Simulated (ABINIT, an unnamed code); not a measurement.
# GaS (P6_3/mmc): G0W0 on several meshes in ABINIT

Aim: the GW shift of GaS (P6_3/mmc) against the k mesh.

Calculated with ABINIT 10.8.3; PBE and many-body steps on it, plane waves.

## 1. Set-up

Symmetry: P6_3/mmc, No. 194, hexagonal system. Conventional cell: a = 3.585 Å, b = 3.585 Å, c = 15.500 Å, α = 90.00°, β = 90.00°, γ = 120.00°. Nearest to Ga lie 3 S at 2.34 Å and 1 Ga at 2.48 Å. Nearest to S lie 3 Ga at 2.34 Å. Farther neighbours and most contacts between anions are not listed.

The cell and positions come from the Crystallography Open Database and are kept as given unless a step says otherwise.

## 2. Empty states on the mesh, 3×3×1 mesh, 422 bands

This step: ABINIT 10.8.3; DFT, PBE, plane waves, norm-conserving pseudopotentials.

The sums over transitions need many empty states on a uniform mesh; this step solves for them.

Input file run.abi:

```
acell 3*1.0 Angstrom
rprim 
  3.585000000019 -0.000000000004 0.000000000000
  -1.792500000006 3.104701072586 0.000000000000
  0.000000000000 0.000000000000 15.500000000000
ntypat 2
znucl 31 16
natom 8
typat 1 1 1 1 2 2 2 2
xred 
  0.333333333333 0.666666666667 0.170000000000
  0.666666666667 0.333333333333 0.670000000000
  0.333333333333 0.666666666667 0.330000000000
  0.666666666667 0.333333333333 0.830000000000
  0.333333333333 0.666666666667 0.600000000000
  0.666666666667 0.333333333333 0.100000000000
  0.333333333333 0.666666666667 0.900000000000
  0.666666666667 0.333333333333 0.400000000000
pp_dirpath "pseudos"
pseudos "Ga.upf, S.upf"
ecut 45
ngkpt 3 3 1
nshiftk 1
shiftk 0 0 0
kptopt 1
chksymbreak 0
iscf -2
irdden 1
istwfk *1
nband 422
nbdbuf 38
tolwfr 1e-09
nstep 60
prtvol 0
indata_prefix "in"
outdata_prefix "out"
tmpdata_prefix "tmp"
```

Launch:

```bash
> OMP_NUM_THREADS=2 mpirun -n 3 abinit run.abi > log
```

Numbers of over 12 decimals in the logs are rounded to 6 here.

Output:

```text
.Version 10.8.3 of ABINIT. v10.8.2 released Aug 2026.

 Symmetries : space group P6_3/m m c (#194); Bravais hP (primitive hexag.)
[... echo of the input left out ...]
== DATASET  1 ==================================================================
-   mpi_nproc: 3, omp_nthreads: 2 (-1 if OMP is not activated)

--- !DatasetInfo
iteration_state: {dtset: 1, }
dimensions: {natom: 8, nkpt: 3, mband: 422, nsppol: 1, nspinor: 1, nspden: 1, mpw: 16842, }
cutoff_energies: {ecut:  45.0, pawecutdg:  -1.0, }
[...]
3.28519    3.29170    3.32116    3.33800    3.33800    3.35007    3.35007    3.36910
   3.36910    3.37271    3.40890    3.41967    3.43610    3.44331    3.45932    3.45956
   3.46105    3.47237    3.47584    3.48937    3.49735    3.51707
 prteigrs : prtvol=0 or 1, do not print more k-points.

== END DATASET(S) ==============================================================
================================================================================

 -outvars: echo values of variables after computation  --------
            nband         422
             nkpt           3
          spgroup         194
 [... the other variables as echoed above ...]

 Calculation completed.
```

Elapsed: 6.3 min, on 3 MPI ranks of Intel Xeon 6975P-C (Granite Rapids), shared host; peak memory 0.77 GiB; 30 min of CPU time.

Numbers from this step:

```
gap                                                           : 1.644 eV
k of the valence top                                          : 0, 0, 0
k of the conduction bottom                                    : 0, 0, 0
least direct gap                                              : 1.644 eV
k points computed                                             : 3
lowest point of the top converged band, above the valence top : 81.1659 eV
```

On this mesh the gap is 1.644 eV.

The density comes from a self-consistent run that is not shown.

## 3. Screening, 3×3×1 mesh, 188 bands, screening to 141.5 eV

The RPA dielectric matrix is built and inverted for each q.

This step: RPA screening on PBE, plane waves, norm-conserving pseudopotentials.

run.abi: that of step 2 with these lines changed.

```diff
@@ -26,10 +26,11 @@
 chksymbreak 0
-iscf -2
-irdden 1
 istwfk *1
-nband 422
-nbdbuf 38
-tolwfr 1e-09
-nstep 60
-prtvol 0
+occopt 1
+irdwfk 1
+optdriver 3
+nband 188
+ecuteps 5.2
+inclvkb 2
+awtr 1
+symchi 1
 indata_prefix "in"
```

Launch:

```bash
> OMP_NUM_THREADS=1 mpirun -n 8 abinit run.abi > log
```

Output:

```text
.Version 10.8.3 of ABINIT. v10.8.2 released Aug 2026.

 Symmetries : space group P6_3/m m c (#194); Bravais hP (primitive hexag.)
[... echo of the input left out ...]
== DATASET  1 ==================================================================
-   mpi_nproc: 8, omp_nthreads: 1 (-1 if OMP is not activated)

--- !DatasetInfo
iteration_state: {dtset: 1, }
dimensions: {natom: 8, nkpt: 3, mband: 188, nsppol: 1, nspinor: 1, nspden: 1, mpw: 16842, }
cutoff_energies: {ecut:  45.0, pawecutdg:  -1.0, }
electrons: {nelect:   1.08000000E+02, charge:   0.00000000E+00, occopt:   1.00000000E+00, tsmear:   1.00000000E-02, }

 SCREENING: Calculation of the susceptibility and dielectric matrices

 Based on a program developped by R.W. Godby, V. Olevano, G. Onida, and L. Reining.
 Incorporated in ABINIT by V. Olevano, G.-M. Rignanese, and M. Torrent.
.Using double precision arithmetic ; gwpc =  8

[... cell and pseudopotentials left out ...]
--------------------------------------------------------------------------------

 ==== K-mesh for the wavefunctions ====
 Number of points in the irreducible wedge :     3
[... list of points left out ...]
 Together with 24 symmetry operations and time-reversal symmetry
 yields     9 points in the full Brillouin Zone.

 ==== Q-mesh for the screening function ====
 Number of points in the irreducible wedge :     3
[... list of points left out ...]
 Together with 24 symmetry operations and time-reversal symmetry
 yields     9 points in the full Brillouin Zone.

 setmesh: FFT mesh size selected  =    24x   24x  120
          total number of points  =        69120

 vcoul_init : cutoff-mode = AUXILIARY_FUNCTION
 q-points for optical limit:   1
     1)      0.000010    0.000020    0.000030

- screening: taking advantage of time-reversal symmetry
- Maximum band index for partially occupied states nbvw = 54
- Remaining bands to be divided among processors   nbcw = 134
- Number of bands treated by each node ~16

 Number of electrons calculated from density =  108.0000; Expected =  108.0000
 average of density, n =  0.092766
 r_s =    1.3704
 omega_plasma =   29.3798 [eV]

 calculating chi0 at frequencies [eV] :
  1    0.000000E+00    0.000000E+00
  2    0.000000E+00    2.937980E+01

--------------------------------------------------------------------------------
  q-point number  1        q = ( 0.000000, 0.000000, 0.000000) [r.l.u.]
--------------------------------------------------------------------------------
[... chi0 elements left out ...]
 For q-point:  0.000010 0.000020 0.000030
  dielectric constant =   9.6096
  dielectric constant without local fields =  11.0389

  Average fulfillment of the sum rule on Im[epsilon] for q-point    1 :     35.18  [%]
[... wings left out ...]
  q-point number  2        q = ( 0.333333, 0.000000, 0.000000) [r.l.u.]
--------------------------------------------------------------------------------
[... chi0 elements left out ...]
  Average fulfillment of the sum rule on Im[epsilon] for q-point    2 :     33.05  [%]

 [... 1 further q-points ...]
```

The job ended after 94 s (8 MPI ranks; peak memory 4.3 GiB; 13 min of CPU time).

Numbers from this step:

```
ε∞ with local fields, on this mesh, along the program's q direction : 9.610
the same without local fields                                       : 11.04
plasma frequency                                                    : 29.38 eV
plane waves in the screening matrix                                 : 691
```

Local fields lower ε∞ by 13 %. On a Γ-centred mesh this coarse the value itself is usually too large, while a short band sum pulls it down.

## 4. 3×3×1

The self-energy is evaluated for the states that the input lists, and the levels follow from it, in one-shot runs by the linearised quasiparticle equation.

This step: G0W0 on PBE, plane waves, norm-conserving pseudopotentials.

run.abi: that of step 3 with these lines changed.

```diff
@@ -29,8 +29,15 @@
 irdwfk 1
-optdriver 3
+optdriver 4
 nband 188
+gwcalctyp 0
+ecutsigx 45
+symsigma 1
+nkptgw 1
+kptgw 
+  0.0000000000 0.0000000000 0.0000000000
+bdgw 
+  52 56
 ecuteps 5.2
-inclvkb 2
-awtr 1
-symchi 1
+irdscr 1
+ppmodel 1
 indata_prefix "in"
```

Output:

```text
.Version 10.8.3 of ABINIT. v10.8.2 released Aug 2026.

 Symmetries : space group P6_3/m m c (#194); Bravais hP (primitive hexag.)
[... echo of the input left out ...]
== DATASET  1 ==================================================================
-   mpi_nproc: 8, omp_nthreads: 1 (-1 if OMP is not activated)

--- !DatasetInfo
iteration_state: {dtset: 1, }
dimensions: {natom: 8, nkpt: 3, mband: 188, nsppol: 1, nspinor: 1, nspden: 1, mpw: 16842, }
cutoff_energies: {ecut:  45.0, pawecutdg:  -1.0, }
electrons: {nelect:   1.08000000E+02, charge:   0.00000000E+00, occopt:   1.00000000E+00, tsmear:   1.00000000E-02, }

 SIGMA: Calculation of the GW corrections

 Based on a program developped by R.W. Godby, V. Olevano, G. Onida, and L. Reining.
 Incorporated in ABINIT by V. Olevano, G.-M. Rignanese, and M. Torrent.
.Using double precision arithmetic ; gwpc =  8

[... cell and pseudopotentials left out ...]
--------------------------------------------------------------------------------

 ==== K-mesh for the wavefunctions ====
 Number of points in the irreducible wedge :     3
[... list of points left out ...]
 Together with 24 symmetry operations and time-reversal symmetry
 yields     9 points in the full Brillouin Zone.

 ==== Q-mesh for screening function ====
 Number of points in the irreducible wedge :     3
[... list of points left out ...]
 Together with 24 symmetry operations and time-reversal symmetry
 yields     9 points in the full Brillouin Zone.

 vcoul_init : cutoff-mode = AUXILIARY_FUNCTION
 q-points for optical limit:   1
     1)      0.000010    0.000020    0.000030
 setmesh: FFT mesh size selected  =    36x   36x  180
          total number of points  =       233280

 Number of electrons calculated from density =  108.0000; Expected =  108.0000
 average of density, n =  0.092766
 r_s =    1.3704
 omega_plasma =   29.3798 [eV]

 === KS Band Gaps ===
  >>>> For spin  1
   Minimum direct gap =   1.6435 [eV], located at k-point      :   0.0000  0.0000  0.0000
   Fundamental gap    =   1.6435 [eV], Top of valence bands at :   0.0000  0.0000  0.0000
                                       Bottom of conduction at :   0.0000  0.0000  0.0000
 SIGMA fundamental parameters:
 PLASMON POLE MODEL  1
 number of plane-waves for SigmaX                16751
 number of plane-waves for SigmaC and W            691
 number of plane-waves for wavefunctions         16751
 number of bands                                   188
 number of independent spin polarizations            1
 number of spinorial components                      1
 number of k-points in IBZ                           3
 number of q-points in IBZ                           3
 number of symmetry operations                      24
 number of k-points in BZ                            9
 number of q-points in BZ                            9
 number of frequencies for dSigma/dE                 9
 frequency step for dSigma/dE [eV]                0.25
 number of omega for Sigma on real axis              0
 max omega for Sigma on real axis  [eV]           0.00
 zcut for avoiding poles [eV]                     0.10

 EPSILON^-1 parameters (SCR file):
 dimension of the eps^-1 matrix on file            691
 dimension of the eps^-1 matrix used               691
 number of plane-waves for wavefunctions         16751
 number of bands                                   188
 number of q-points in IBZ                           3
 number of frequencies                               2
 number of real frequencies                          1
 number of imag frequencies                          1

 matrix elements of self-energy operator (all in [eV])

 Perturbative Calculation

--- !SelfEnergy_ee
iteration_state: {dtset: 1, }
kpoint     : [   0.000,    0.000,    0.000, ]
spin       : 1
KS_gap     :    1.644
QP_gap     :    2.766
Delta_QP_KS:    1.123
data: !SigmaeeData |
     Band     E0 <VxcDFT>   SigX SigC(E0)      Z dSigC/dE  Sig(E)    E-E0       E
       52   3.102 -14.314 -17.624   2.651   0.775  -0.290 -14.825  -0.511   2.592
       53   3.102 -14.314 -17.624   2.651   0.775  -0.290 -14.825  -0.511   2.592
       54   4.527 -13.446 -15.736   1.734   0.783  -0.278 -13.882  -0.436   4.091
       55   6.170 -12.608  -8.033  -3.712   0.797  -0.255 -11.920   0.687   6.857
       56   6.872 -12.992  -8.247  -3.785   0.792  -0.263 -12.232   0.760   7.632

== END DATASET(S) ==============================================================
================================================================================

 -outvars: echo values of variables after computation  --------
           etotal      0.0000000000E+00
            nband         188
             nkpt           3
          spgroup         194
 [... the other variables as echoed above ...]

 Calculation completed.
```

It took 14 s on 8 MPI ranks; peak memory 2.9 GiB; 1.8 min of CPU time.

Numbers from this step:

```
G0W0 gap on the points computed              : 2.766 eV
starting gap on the mesh                     : 1.644 eV
k of the valence top                         : 0, 0, 0
k of the conduction bottom                   : 0, 0, 0
Z at the valence top                         : 0.783
Z at the conduction bottom                   : 0.797
least direct G0W0 gap on the computed points : 2.766 eV
```

The gap on the mesh goes from 1.64 eV to 2.77 eV, a correction of +1.12 eV.

## 5. Empty states on the mesh, 6×6×1 mesh, 206 bands

This step: DFT, PBE, plane waves, norm-conserving pseudopotentials.

run.abi: that of step 4 with these lines changed.

```diff
@@ -21,3 +21,3 @@
 ecut 45
-ngkpt 3 3 1
+ngkpt 6 6 1
 nshiftk 1
@@ -26,18 +26,10 @@
 chksymbreak 0
+iscf -2
+irdden 1
 istwfk *1
-occopt 1
-irdwfk 1
-optdriver 4
-nband 188
-gwcalctyp 0
-ecutsigx 45
-symsigma 1
-nkptgw 1
-kptgw 
-  0.0000000000 0.0000000000 0.0000000000
-bdgw 
-  52 56
-ecuteps 5.2
-irdscr 1
-ppmodel 1
+nband 206
+nbdbuf 18
+tolwfr 1e-09
+nstep 60
+prtvol 0
 indata_prefix "in"
```

Launch:

```bash
> OMP_NUM_THREADS=1 mpirun -n 7 abinit run.abi > log
```

Output:

```text
.Version 10.8.3 of ABINIT. v10.8.2 released Aug 2026.

 Symmetries : space group P6_3/m m c (#194); Bravais hP (primitive hexag.)
[... echo of the input left out ...]
== DATASET  1 ==================================================================
-   mpi_nproc: 7, omp_nthreads: 1 (-1 if OMP is not activated)

--- !DatasetInfo
iteration_state: {dtset: 1, }
dimensions: {natom: 8, nkpt: 7, mband: 206, nsppol: 1, nspinor: 1, nspden: 1, mpw: 16842, }
cutoff_energies: {ecut:  45.0, pawecutdg:  -1.0, }
[...]
1.75090    1.75090    1.76553    1.76553    1.77523    1.77523    1.79155    1.79303
   1.79695    1.79695    1.79907    1.79907    1.83739    1.85418    1.85435    1.86654
   1.88678    1.88679    1.92451    1.92647    1.92740    1.93697
 prteigrs : prtvol=0 or 1, do not print more k-points.

== END DATASET(S) ==============================================================
================================================================================

 -outvars: echo values of variables after computation  --------
            nband         206
             nkpt           7
          spgroup         194
 [... the other variables as echoed above ...]

 Calculation completed.
```

The job ended after 3.1 min (7 MPI ranks; peak memory 1.2 GiB).

Numbers from this step:

```
gap                                                           : 1.582 eV
k of the valence top                                          : 0, 0, 0
k of the conduction bottom                                    : 0.5, 0, 0
least direct gap                                              : 1.644 eV
k points computed                                             : 7
lowest point of the top converged band, above the valence top : 41.53 eV
```

On this mesh the gap is 1.582 eV.

## 6. Screening, 6×6×1 mesh, 188 bands, screening to 141.5 eV

This step: RPA screening on PBE, plane waves, norm-conserving pseudopotentials.

run.abi: that of step 5 with these lines changed.

```diff
@@ -26,10 +26,11 @@
 chksymbreak 0
-iscf -2
-irdden 1
 istwfk *1
-nband 206
-nbdbuf 18
-tolwfr 1e-09
-nstep 60
-prtvol 0
+occopt 1
+irdwfk 1
+optdriver 3
+nband 188
+ecuteps 5.2
+inclvkb 2
+awtr 1
+symchi 1
 indata_prefix "in"
```

Launch:

```bash
> OMP_NUM_THREADS=1 mpirun -n 8 abinit run.abi > log
```

Output:

```text
.Version 10.8.3 of ABINIT. v10.8.2 released Aug 2026.

 Symmetries : space group P6_3/m m c (#194); Bravais hP (primitive hexag.)
[... echo of the input left out ...]
== DATASET  1 ==================================================================
-   mpi_nproc: 8, omp_nthreads: 1 (-1 if OMP is not activated)

--- !DatasetInfo
iteration_state: {dtset: 1, }
dimensions: {natom: 8, nkpt: 7, mband: 188, nsppol: 1, nspinor: 1, nspden: 1, mpw: 16842, }
cutoff_energies: {ecut:  45.0, pawecutdg:  -1.0, }
electrons: {nelect:   1.08000000E+02, charge:   0.00000000E+00, occopt:   1.00000000E+00, tsmear:   1.00000000E-02, }

 SCREENING: Calculation of the susceptibility and dielectric matrices

 Based on a program developped by R.W. Godby, V. Olevano, G. Onida, and L. Reining.
 Incorporated in ABINIT by V. Olevano, G.-M. Rignanese, and M. Torrent.
.Using double precision arithmetic ; gwpc =  8

[... cell and pseudopotentials left out ...]
--------------------------------------------------------------------------------

 ==== K-mesh for the wavefunctions ====
 Number of points in the irreducible wedge :     7
[... list of points left out ...]
 Together with 24 symmetry operations and time-reversal symmetry
 yields    36 points in the full Brillouin Zone.

 ==== Q-mesh for the screening function ====
 Number of points in the irreducible wedge :     7
[... list of points left out ...]
 Together with 24 symmetry operations and time-reversal symmetry
 yields    36 points in the full Brillouin Zone.

 setmesh: FFT mesh size selected  =    24x   24x  120
          total number of points  =        69120

 vcoul_init : cutoff-mode = AUXILIARY_FUNCTION
 q-points for optical limit:   1
     1)      0.000010    0.000020    0.000030

- screening: taking advantage of time-reversal symmetry
- Maximum band index for partially occupied states nbvw = 54
- Remaining bands to be divided among processors   nbcw = 134
- Number of bands treated by each node ~16

 Number of electrons calculated from density =  108.0000; Expected =  108.0000
 average of density, n =  0.092766
 r_s =    1.3704
 omega_plasma =   29.3798 [eV]

 calculating chi0 at frequencies [eV] :
  1    0.000000E+00    0.000000E+00
  2    0.000000E+00    2.937980E+01

--------------------------------------------------------------------------------
  q-point number  1        q = ( 0.000000, 0.000000, 0.000000) [r.l.u.]
--------------------------------------------------------------------------------
[... chi0 elements left out ...]
 For q-point:  0.000010 0.000020 0.000030
  dielectric constant =   6.7452
  dielectric constant without local fields =   7.8735

  Average fulfillment of the sum rule on Im[epsilon] for q-point    1 :     35.18  [%]
[... wings left out ...]
  q-point number  2        q = ( 0.166667, 0.000000, 0.000000) [r.l.u.]
--------------------------------------------------------------------------------
[... chi0 elements left out ...]
  Average fulfillment of the sum rule on Im[epsilon] for q-point    2 :     35.86  [%]

 [... 5 further q-points ...]
```

Elapsed: 6 min, on 8 MPI ranks; peak memory 7.4 GiB.

Numbers from this step:

```yaml
eps_infinity_with_local_fields_on_this_mesh_along_the_program_s_q_direction: 6.745
the_same_without_local_fields: 7.873
plasma_frequency: 29.38 eV
plane_waves_in_the_screening_matrix: 691
```

(Continued in part 2 of 2.)

[Paths, hosts, dates, memory and timing lines, banners, echoed tables and standing remarks are left out of the program output.]

[Logs are printed without paths, hosts, clocks, repeated set-up lines and the standing remarks that a program may print on its own settings, such as how far it seeks lower states.]

[Runs of the session that timed out or met a known fault of the program may be left out.]

[Hosts, paths, dates, database ids (printed as entryN), source tags and the programs' standing remarks are cut or masked in the printed files.]

[G0W0 gaps are taken among the corrected bands and points alone; a level outside them can change the order at an edge.]

[Where the unnamed code stands beside ABINIT at settings called matched, ABINIT's density can come from a denser mesh and the files from another edition; pairs whose starting gaps differed by over 0.03 eV were left out, so agreement reads better than it is.]
